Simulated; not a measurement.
## KF (Pm-3m): heat capacity C_V against temperature, fitted and tested on a withheld row

System: KF (Pm-3m), 1 K and 1 F in the cell. Cell as run: a = 3.176, b = 3.176, c = 3.176 Å, angles 90.0, 90.0, 90.0°, 2 atoms. From the study “KF (Pm-3m): phonons and vibrational spectra”.

Method: DFT PBEsol, scalar-relativistic, plane waves, PAW. Settings shared by all rows: cutoff 420 eV, 8×8×8 k-mesh, 4×4×4 q-mesh, fixed occupations. Without the field, the optical modes at Γ form one degenerate level at 147 cm⁻¹. With the macroscopic field of the longitudinal modes the top of the zone-centre spectrum lies at 311 cm⁻¹, against 147 cm⁻¹ without it. These are harmonic frequencies at zero temperature: anharmonic shifts, linewidths and thermal expansion are left out.

Harmonic thermodynamic functions per atom, from the density of states. Interpolated from a 4×4×4 q mesh.

Computed values, one withheld:

| temperature (K) | heat capacity C_V (J/mol-atom/K) |
| --- | --- |
| 0 | 0.00 |
| 50 | 7.52 |
| 100 | 16.68 |
| 200 | 22.30 |
| 300 | 23.70 |
| 400 | 24.23 |
| 500 | ? |
| 600 | 24.62 |
| 700 | 24.71 |
| 800 | 24.76 |
| 900 | 24.80 |
| 1000 | 24.83 |

Q: What heat capacity C_V should the row at temperature = 500 K hold? Fit a suitable law to the other rows.

**Law.** At high temperature the harmonic heat capacity approaches 3R as C_V = 3R (1 − Θ²/20T² + b/T⁴), a parabola in 1/T², with Θ the second-moment Debye temperature. Only rows above 0.85 × 3R are used. In symbols, C_V = c0 + c1 w + c2 w², w = 10⁴/T², with heat capacity C_V in J/mol-atom/K.

**Fit.** Least squares on 8 rows gives c0 = 24.9443, c1 = -11.7067 and c2 = 4.5201.

| temperature (K) | w | computed | fit | computed − fit |
| --- | --- | --- | --- | --- |
| 200 | 0.25 | 22.30 | 22.300 | 0.000 |
| 300 | 0.11111 | 23.70 | 23.699 | 0.001 |
| 400 | 0.0625 | 24.23 | 24.230 | 0.000 |
| 600 | 0.027778 | 24.62 | 24.623 | -0.003 |
| 700 | 0.020408 | 24.71 | 24.707 | 0.003 |
| 800 | 0.015625 | 24.76 | 24.762 | -0.002 |
| 900 | 0.012346 | 24.80 | 24.800 | 0.000 |
| 1000 | 0.01 | 24.83 | 24.828 | 0.002 |

The intercept, 24.94, stands against 3R = 24.94 J/(mol K). From the linear term, Θ = √(−20 × 10⁴ c1 / c0) = 306 K.

**Prediction.** At temperature = 500 K, w = 0.04, so the law predicts 24.483 J/mol-atom/K. The computed value is 24.48 J/mol-atom/K, within one unit of its last digit of the prediction. The row lies between fitted rows, so this is an interpolation. The miss is of the size of the rounding of the printed values.

Measured cost: 2.3 min on 4 threads of Arm Neoverse V2, overloaded host (DFPT phonons and Raman tensors, PBEsol, KF, 2 atoms, k-mesh 8×8×8, cutoff 420 eV, q-mesh 4×4×4).

[Hosts, paths, dates, database ids (printed as entryN), source tags and the programs' standing remarks are cut or masked in the printed files.]
